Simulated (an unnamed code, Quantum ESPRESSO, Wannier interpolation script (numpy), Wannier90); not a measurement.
# FeCo: anomalous Hall and Nernst conductivities from Wannier functions, part 2 of 2

How large a transverse current does the Berry curvature of FeCo drive, and how does it follow the filling?

unnamed code; PBE, plane waves, spinors with spin–orbit coupling; Wannier interpolation.

So far. Step 2 (SCF on spinors): The run ends ferromagnetic, in the typed pattern.

## Step 4: Sums over the zone

Level of this step: Wannier interpolation of PBE plane-wave DFT on spinors with spin-orbit coupling, norm-conserving fully relativistic potentials; rigid bands, intrinsic parts; majority spin along the axis (Wannier interpolation script (numpy)).

Now the model is summed over the zone. Several meshes show the convergence; the finer ones use the symmetry of the state to skip equivalent points.

A script picks the subspace from the projections, lowers the spread by a short descent, and takes spin and orbital operators from the orthonormalised projections. Pairs of states closer than 0.02 eV are damped in the spin and orbital sums (the key broadening serves the optics alone). Meshes are rounded to multiples of the Wannier mesh, and the results are averaged over the point group, which imposes its zeros and equalities. The tops of the windows are set anew from the energies on the Wannier mesh. Vectors are given as (σ_yz, σ_zx, σ_xy). The axis is that of the majority spin, which the programs print as a positive magnetization (up less down electrons); the magnetic moment of electrons points against their spin, so papers that count along it give the other sign.

File berry.in:

```
seed = w
model = projections
fermi_energy = 18.41392
temperature = 300
threads = 4
electrons = 17
moments = 1.586 1.586 1.586  1.032 1.032 1.032
meshes = 25 25 25  60 60 60  90 90 90
reduce_mesh = true
outer_window = 9.17 66.16
frozen_window = 9.17 21.41
subspace_iterations = 15
spread_steps = 150
start = atomic
broadening = 0.05
plane = -0.5 -0.5 -0.0  1 0 0  0 1 0
plane_points = 61
node_window = 0.2
node_mesh = 14
tight_binding_limit = true
bands_file = bands.tsv
path = 0 0 0  0 0.5 0  0.5 0.5 0  0 0 0  0.5 0.5 0.5  0 0.5 0
check_window = 1.5
```

Command:

```sh
$ python berry.py berry.in
```

Output:

```text
Wannier interpolation of Berry-phase quantities

 bands 88, functions 36, k-points 125 (5 5 5), neighbours 6
 states in the outer window: 64 to 71; frozen: 20 to 24
 subspace: Omega_I = 20.1129 A^2 after 15 iterations; least singular value of the projections 7.36e-02; spread descent 46 steps; share on the trial orbitals 0.9892
 total spread 32.7271 A^2
   n      centre (A)                     spread (A^2)
   1    1.4285    1.4285    1.4285     1.3157
   2    1.4285    1.4285    1.4285     1.3165
   3    1.4285    1.4285    1.4285     1.5025
   4    1.4285    1.4285    1.4285     1.5372
   5    1.4285    1.4285    1.4285     1.5025
   6    1.4285    1.4285    1.4285     1.5373
[...]
sums are averaged over 12 operations of the point group (6 with time reversal)
 Fermi level of the model for 17 electrons at 300 K: 18.4196 eV (+6 meV from the typed one)

 bands on the path within 1.5 eV of the Fermi level: miss against the run's own, r.m.s. 5.4 meV, largest 37 meV (1188 levels)
 model ready after 21 s

 anomalous Hall conductivity at the Fermi level (S/cm)
   mesh            T = 0: yz          zx          xy    |  T: yz          zx          xy       seconds   points summed
   25   25   25       -164.2      -164.2      -164.2  |      -156.8      -156.8      -156.8      10.3     15625
   60   60   60       -148.8      -148.8      -148.8  |      -141.1      -141.1      -141.1      15.7     23625
   90   90   90       -144.7      -144.7      -144.7  |      -141.5      -141.5      -141.5      46.8     72500
 mesh 25 25 25: spin Hall z:xy x:yz y:zx     457.1     457.1     457.1; orbital    2078.0    2078.0    2078.0; Nernst  -0.119  -0.119  -0.119
 mesh 60 60 60: spin Hall z:xy x:yz y:zx     390.3     390.3     390.3; orbital    2082.1    2082.1    2082.1; Nernst  -0.043  -0.043  -0.043
 mesh 90 90 90: spin Hall z:xy x:yz y:zx     424.5     424.5     424.5; orbital    2071.1    2071.1    2071.1; Nernst  -0.006  -0.006  -0.006
 without the off-diagonal position elements, mesh 60 60 60, at T:      -138.8      -138.8      -138.8
 largest part removed by the averaging on the shifted mesh 25 25 25 (noise of model and mesh): ahc 12, shc 89, ohc 53

 at the Fermi level, T = 300 K: states below 17.000, density of states 1.273 /eV a cell
 anomalous Nernst conductivity yz zx xy (A/(m K)):    -0.006    -0.006    -0.006
 plasma energies xx yy zz (eV):    6.286    6.286    6.286
 spin moment of the model (muB):    2.670    2.670    2.670
 orbital moment about the atoms (muB):   0.0812   0.0812   0.0812
 spin Hall conductivity ((hbar/e) S/cm); rows current, columns field
   x         0.0     -190.3      190.3
           230.6       29.7      424.5
          -230.6     -424.5      -29.7
   y       -29.7     -230.6     -424.5
           190.3        0.0     -190.3
           424.5      230.6       29.7
   z        29.7      424.5      230.6
          -424.5      -29.7     -230.6
          -190.3      190.3        0.0
 orbital (atom-centred) Hall conductivity ((hbar/e) S/cm); rows current, columns field
   x         0.0       -4.6        4.6
            -3.9        0.2     2071.1
             3.9    -2071.1       -0.2
   y        -0.2        3.9    -2071.1
             4.6        0.0       -4.6
          2071.1       -3.9        0.2
   z         0.2     2071.1       -3.9
         -2071.1       -0.2        3.9
            -4.6        4.6        0.0
[...]
curvature map on 61 x 61 points: largest |Omega| x y z (A^2)       47.9       47.9        6.0

 touching points of neighbouring bands within 0.2 eV: 12 found (5 s; the search isn't exhaustive)
    k (fractional)              lower band  E-EF (eV)  Chern number
  -0.3094  -0.1039   0.0000       19       0.195 line or unresolved
  -0.1039  -0.3094   0.0000       19       0.195 line or unresolved
   0.0000  -0.3094  -0.1039       19       0.195 line or unresolved
  -0.3094   0.0000  -0.1039       19       0.195 line or unresolved
   0.0000  -0.1039  -0.3094       19       0.195 line or unresolved
  -0.1039   0.0000  -0.3094       19       0.195 line or unresolved
   0.0624   0.0624   0.3582       19       0.107 line or unresolved
   0.0624   0.3582   0.0624       19       0.107 line or unresolved
   0.3582   0.0624   0.0624       19       0.107 line or unresolved
  -0.0092   0.0097   0.4434       20      -0.182       +1
   0.4434  -0.0092   0.0097       20      -0.182       +1
  -0.0092   0.4434   0.0097       20      -0.182       +1

 done after 115 s
```

Elapsed: 1.9 min, on 4 threads of Arm Neoverse V2, shared host; peak memory 0.58 GiB.

The model follows the run's bands within 1.5 eV of the Fermi energy to 5.4 meV r.m.s. and 37 meV at worst, inside the 50 and 400 meV that were set as limits.

Wannier model against the run's bands. Electronic bands along the path, in eV, zero at the Fermi level of the self-consistent run; # counts the bands kept:

| point | #14 | #15 | #16 | #17 | #18 | #19 | #20 | #21 |
| --- | --- | --- | --- | --- | --- | --- | --- | --- |
| Γ | -1.13 | -1.10 | -1.06 | -1.02 | 0.82 | 0.82 | 1.52 | 1.55 |
| 0.47 of the way | -1.35 | -1.21 | -1.17 | -0.88 | 0.26 | 0.65 | 0.70 | 1.01 |
| X | -1.18 | -1.12 | -1.12 | -0.99 | -0.86 | -0.38 | -0.28 | -0.25 |
| 0.47 of the way | -1.65 | -1.36 | -1.33 | -0.68 | -0.55 | 0.13 | 0.20 | 1.06 |
| M | -0.82 | -0.29 | -0.29 | -0.29 | -0.28 | 0.51 | 0.56 | 0.84 |
| 0.47 of the way | -1.78 | -1.49 | -1.10 | -0.93 | 0.02 | 0.49 | 0.52 | 0.91 |
| Γ | -1.13 | -1.10 | -1.06 | -1.02 | 0.82 | 0.82 | 1.52 | 1.55 |
| 0.47 of the way | -1.89 | -1.60 | -1.60 | -1.35 | 0.73 | 0.78 | 0.93 | 0.95 |
| R | -2.02 | -1.99 | -1.99 | 0.59 | 0.59 | 1.56 | 1.56 | 8.07 |
| 0.53 of the way | -1.81 | -1.76 | -1.69 | 0.41 | 0.57 | 0.69 | 0.78 | 0.86 |
| X | -1.18 | -1.12 | -1.12 | -0.99 | -0.86 | -0.38 | -0.28 | -0.25 |

The same for DFT:

| point | #14 | #15 | #16 | #17 | #18 | #19 | #20 | #21 |
| --- | --- | --- | --- | --- | --- | --- | --- | --- |
| Γ | -1.13 | -1.10 | -1.06 | -1.02 | 0.82 | 0.82 | 1.52 | 1.55 |
| X | -1.19 | -1.12 | -1.12 | -1.00 | -0.87 | -0.38 | -0.28 | -0.25 |
| M | -0.82 | -0.31 | -0.31 | -0.29 | -0.29 | 0.51 | 0.57 | 0.83 |
| Γ | -1.13 | -1.10 | -1.06 | -1.02 | 0.82 | 0.82 | 1.52 | 1.55 |
| R | -2.01 | -1.97 | -1.97 | 0.61 | 0.61 | 1.58 | 1.58 | 7.38 |
| X | -1.19 | -1.12 | -1.12 | -1.00 | -0.87 | -0.38 | -0.28 | -0.25 |

On the meshes from coarse to fine the Hall conductivity along the spin axis at 300 K reads -272, -244 and -245 S/cm. The last step changes it by under 1 %.

T = 300 K, mesh [90, 90, 90]. Table of anomalous Hall conductivity, yz = zx = xy by shift of the Fermi energy, zero at the neutral filling:

shift of the Fermi energy (eV), anomalous Hall conductivity, yz = zx = xy (S/cm) and a bar from the least value:
```
    -1.50        472 ##############################
    -1.40        -13 ###############
    -1.30       -162 ##########
    -1.20       -352 ####
    -1.10       -401 ###
    -1.00       -322 #####
    -0.90        -90 ############
    -0.80       -168 ##########
    -0.65       -105 ############
    -0.55        -80 #############
    -0.45        -69 #############
    -0.35        -60 #############
    -0.25       -116 ############
    -0.15       -144 ###########
    -0.05       -139 ###########
     0.00       -142 ###########
     0.05       -135 ###########
     0.15        -39 ##############
     0.25         58 #################
     0.35       -186 #########
     0.45       -482 
     0.55       -398 ###
     0.65       -192 #########
     0.80         43 #################
     0.90        177 #####################
     1.00        -53 ##############
     1.10       -171 ##########
     1.20       -132 ###########
     1.30        -51 ##############
     1.40        190 #####################
     1.50         30 ################
```

Sign(Ω) log10(1 + |Ω|/Å²), Ω along x of the filled states over k along [1.0, 0.0, 0.0] and k along [0.0, 1.0, 0.0].

Ten even steps from '_' (-0.60) to '@' (1.11), each cell a mean:
```
++============--------====--------======--==============++++
==--============--..__....::----==##****++============++++==
----------------------==####----..::------================--
------------------====--::..::======::::------------======--
------------------::....::::----======------------------==--
----------------::....::::----------------------------------
----====----::::....::::----------------------------==------
========--........::----------------------------::::--------
====**++::__....::------------------------------__..--++====
++++++@@____..::------------------------------::....%%++++++
------==--__::--------------------------------::..::--------
--------::..::--------------------------------::__--==------
++++++%%....::------------------------------::..____@@++++++
====++--..__------------------------------::....__::++**====
--------::::----------------------------::........--========
------==----------------------------::::....::::----====----
----------------------------------::::....::----------------
--==------------------======----::::....::------------------
--======------------::::======::..::--====------------------
--================------::..----####==----------------------
==++++============++****##==----::....__..--============--==
++++==============--======--------====--------============++
```
Columns: k along [1.0, 0.0, 0.0] from -0.5 to 0.5; rows upwards: k along [0.0, 1.0, 0.0] from -0.5 to 0.5.

Touching points found near the Fermi energy:

| k1 | k2 | k3 | lower band of the model | E - EF (eV) | Chern number (0: line or unresolved) |
| --- | --- | --- | --- | --- | --- |
| -0.3094 | -0.1039 | 0 | 19 | 0.195 | 0 |
| -0.1039 | -0.3094 | 0 | 19 | 0.195 | 0 |
| 0 | -0.3094 | -0.1039 | 19 | 0.195 | 0 |
| -0.3094 | 0 | -0.1039 | 19 | 0.195 | 0 |
| 0 | -0.1039 | -0.3094 | 19 | 0.195 | 0 |
| -0.1039 | 0 | -0.3094 | 19 | 0.195 | 0 |
| 0.0624 | 0.0624 | 0.3582 | 19 | 0.107 | 0 |
| 0.0624 | 0.3582 | 0.0624 | 19 | 0.107 | 0 |
| 0.3582 | 0.0624 | 0.0624 | 19 | 0.107 | 0 |
| -0.0092 | 0.0097 | 0.4434 | 20 | -0.182 | 1 |
| 0.4434 | -0.0092 | 0.0097 | 20 | -0.182 | 1 |
| -0.0092 | 0.4434 | 0.0097 | 20 | -0.182 | 1 |

## Step 5: The same on the program's own minimised functions

The Hall conductivity doesn't hang on the choice of functions if both span the same states, so a second set is a check.

File berry.in:

```
seed = w
model = tb_file
fermi_energy = 18.41392
temperature = 300
threads = 4
electrons = 17
moments = 1.586 1.586 1.586  1.032 1.032 1.032
meshes = 25 25 25  60 60 60
all_quantities = false
reduce_mesh = true
bands_file = bands.tsv
path = 0 0 0  0 0.5 0  0.5 0.5 0  0 0 0  0.5 0.5 0.5  0 0.5 0
check_window = 1.5
```

Command:

```sh
$ python berry.py berry.in
```

Output:

```text
Wannier interpolation of Berry-phase quantities

 model read from w_tb: 36 functions, 307 lattice vectors, mesh 5 5 5
 total spread 24.8022 A^2
   n      centre (A)                     spread (A^2)
   1    0.8362    1.4285    1.4285     0.8086
   2    0.8031    1.4285    1.4285     0.8369
   3    1.4285    1.4285    2.0208     0.8086
   4    1.4285    1.4285    1.4285     0.4893
   5    2.0208    1.4285    1.4285     0.8086
   6    2.0539    1.4285    1.4285     0.8369
[...]
sums are averaged over 12 operations of the point group (6 with time reversal)
 Fermi level of the model for 17 electrons at 300 K: 18.4187 eV (+5 meV from the typed one)

 bands on the path within 1.5 eV of the Fermi level: miss against the run's own, r.m.s. 8.2 meV, largest 51 meV (1189 levels)
 model ready after 2 s

 anomalous Hall conductivity at the Fermi level (S/cm)
   mesh            T = 0: yz          zx          xy    |  T: yz          zx          xy       seconds   points summed
   25   25   25       -149.5      -149.5      -149.5  |      -160.0      -160.0      -160.0       4.0     15625
   60   60   60       -153.6      -153.6      -153.6  |      -140.3      -140.3      -140.3       5.9     23625
 largest part removed by the averaging on the shifted mesh 25 25 25 (noise of model and mesh): ahc 18

 at the Fermi level, T = 300 K: states below 17.000, density of states 1.267 /eV a cell
 anomalous Nernst conductivity yz zx xy (A/(m K)):     0.083     0.083     0.083

[...]
done after 12 s
```

Run time: 13 s. Hardware: 4 threads; peak memory 0.41 GiB; 43 s of CPU time.

Read from the output:

- miss along the path near the Fermi energy, r.m.s.: 0.008198 eV
- total spread: 24.80 Å²

On the same mesh the Hall value goes from -244 to -243 S/cm, a change of 0.52 %, so on this mesh it hardly hangs on this choice. The Nernst value goes from -0.074 to 0.14 A/(m K).

## Step 6: By hand

The volume an atom is 11.66 Å³, and its cube root, d = 2.27 Å, serves as a length scale. One conductance quantum over that length gives (e²/h)/d = 3.874×10⁻⁵ S / 2.27×10⁻⁸ cm = 1707 S/cm. The computed -245 S/cm is -0.14 of that. For a sample with a resistivity of 50 μΩ cm (σ = 2×10⁴ S/cm, a value assumed for the example) the Hall angle would be -245/20000 = -1.2 %.

## Step 7: Results

```json
{"state": "ferromagnetic", "anomalous Hall conductivity at 300 K (yz, zx, xy)": "-141, -141, -141 S/cm", "anomalous Nernst conductivity at 300 K": "-0.01, -0.01, -0.01 A/(m K), in doubt", "Wannier functions": "36, miss along the path 5.4 meV r.m.s. near the Fermi energy"}
```

**Reading.** At 300 K the intrinsic Hall conductivity along the spin axis is -245 S/cm. Two sets of Wannier functions give Hall values 0.52 % apart on the same mesh. In doubt: the Nernst value (on a common mesh another Wannier model of this state gives 0.0827 against -0.043 for one component). A shift of the Fermi energy by ±0.1 eV moves the largest component between -144 and -102 S/cm. Leaving out the off-diagonal position elements (the tight-binding limit) moves the Hall vector by 1.6 %. The curvature on the map reaches about 48 Å². The search found 3 touching points with a Chern number within 0.2 eV of the Fermi energy; their charges sum to +3, so the list is not whole. The program's own scan, at 0 K and at its own Fermi energy (-8 meV from the script's), gives (-135, -144, -118) S/cm (its stated error, up to 20, counts the sum alone), 28 S/cm from the script's 0 K value on the finest mesh. The script's fixed mesh converges poorly at 0 K, and the two use different Wannier functions. No headline spin Hall value is taken, since the listed components don't have their spin along these moments. Only the intrinsic part is computed; wherever there are carriers, scattering adds side-jump and skew parts of either sign. The typed magnetic state was kept; it was not shown to be the lowest, and a real sample may order otherwise.

[Logs and program files are shortened in this print: banners, set-up blocks, solver, clock and traceback lines can be left out without a mark of their own.]

[Logs are printed without paths, hosts, clocks, repeated set-up lines and the standing remarks that a program may print on its own settings, such as how far it seeks lower states.]

[Hosts, paths, dates, database ids (printed as entryN), source tags and the programs' standing remarks are cut or masked in the printed files.]

[Where a cell is said to come from a database of computed structures, the database is the Materials Project.]

[Lattice constants of own cells that a recipe calls measured were typed without a cited source.]

[This study's Quantum ESPRESSO runs used version 7.5.]
